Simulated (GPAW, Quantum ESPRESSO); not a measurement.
Consider SrCoO3 (Pm-3m).

```cif
data_structure
_symmetry_space_group_name_H-M 'P 1'
_symmetry_Int_Tables_number 1
_cell_length_a 3.8289
_cell_length_b 3.8289
_cell_length_c 3.8289
_cell_angle_alpha 90.000
_cell_angle_beta 90.000
_cell_angle_gamma 90.000
_cell_volume 56.13
loop_
_atom_site_label
_atom_site_type_symbol
_atom_site_fract_x
_atom_site_fract_y
_atom_site_fract_z
_atom_site_occupancy
Sr1 Sr 0.00000 0.00000 0.00000 1
Co2 Co 0.50000 0.50000 0.50000 1
O3 O 0.50000 0.00000 0.50000 1
O4 O 0.00000 0.50000 0.50000 1
O5 O 0.50000 0.50000 0.00000 1
```

Absorber: atom 3, with 2 Co at 1.91 Å (linear, site symmetry 4/mmm). Method: Quantum ESPRESSO XSpectra, LDA, excited-electron core hole (neutral cell), 10-atom cell with 5.4 Å between holes, 8×8×8 k points, dipole transitions, Lorentzian half width 0.3 eV up to 4 eV, rising linearly to 2.5 eV at 25 eV.

Predict the near-edge structure at the O K edge.

Main maxima up to 24 eV above the zero (height): 0.9 eV (0.90), 7.6 eV (1.66), 13.6 eV (1.76) and 21.5 eV (0.80). A K edge sees empty p states; the first features are O p mixed into the empty d states of the Co neighbours, and the broad ones above probably into the cations' higher empty bands. The total-energy difference is 531.95 eV. One term is added: -8.83 eV, since the hole is spin-paired here and a spin-polarised one costs that much less in the free atom (computed apart). The photon energy is then 523.12 eV. The functional leaves an error in such absolute values: in the free atom LDA prices this hole 4.1 eV below PBE (computed apart), and PBE is itself good to a few eV.

The O K spectrum (energy from the energy zero of the input (xe0, at the border of filled and empty states); intensity scaled to a mean of 1 over the first 20 eV; the points at xe0, where the cut of filled states can leave a spike, are interpolated):

```
E (eV)  intensity
  -2.0       0.04
  -1.0       0.08
   0.0       0.43
   1.0       0.90
   2.0       0.74
   3.0       0.51
   4.0       0.15
   5.0       0.27
   6.0       0.83
   7.0       1.47
   8.0       1.55
   9.0       1.03
  10.0       0.99
  11.0       1.27
  12.0       1.45
  13.0       1.67
  14.0       1.71
  15.0       1.42
  16.0       1.13
  17.0       0.88
  18.0       0.77
  19.0       0.74
  20.0       0.76
  21.0       0.79
  22.0       0.79
  23.0       0.74
  24.0       0.67
  25.0       0.62
  26.0       0.59
  27.0       0.58
  28.0       0.59
  29.0       0.61
  30.0       0.63
  31.0       0.65
  32.0       0.67
```

The unit cell's mesh shows no gap over 0.35 eV. That is right for a metallic compound; for a small-gap or correlated insulator it would be the fault of the functional or of the assumed magnetic order, and the hole would be screened too well. The spins start ferromagnetically in a simple order, which needn't be the measured one; gap and edge can depend on it. The holes are only 5.4 Å apart, so the shape is probably not converged with cell size; no larger cell was run here. The structure is a published determination, not relaxed.

Wall times of the underlying runs (SrCoO3, cutoff 50 Ry), on shared hosts:

| program | run | level | atoms | k-mesh | core hole | hardware | wall time |
| --- | --- | --- | --- | --- | --- | --- | --- |
| Quantum ESPRESSO's pw.x | SCF | LDA, spin-polarised | 5 | 7×7×7 | – | 4 MPI ranks of Arm Neoverse V1 | 52 s |
| Quantum ESPRESSO's pw.x | SCF | LDA, spin-polarised | 10 | 7×7×7 | XCH | 4 MPI ranks of Arm Neoverse V1 | 3.9 min |
| Quantum ESPRESSO's xspectra.x | a stored spectrum broadened anew | LDA | 10 | 8×8×8 | XCH | 1 thread of Arm Neoverse V1 | 22 s |

Each time is that of one step. Some steps read the files of earlier runs, which need not all be listed here.

[Banner, clock and machine lines of the logs are left out without a mark of their own.]

[Logs are printed without paths, hosts, clocks, repeated set-up lines and the standing remarks that a program may print on its own settings, such as how far it seeks lower states.]

[Hosts, paths, dates, database ids (printed as entryN), source tags and the programs' standing remarks are cut or masked in the printed files.]

[Lists of maxima count a maximum above −3 eV only where it reaches 4 % of the highest in the window and stands out from its surroundings by 2 % of it (1.5 % where it reaches 55 %); shoulders and weaker maxima are passed over, and of the rest the first, up to two pre-edge ones and the few strongest are named.]

[This study's Quantum ESPRESSO runs used version 7.5.]
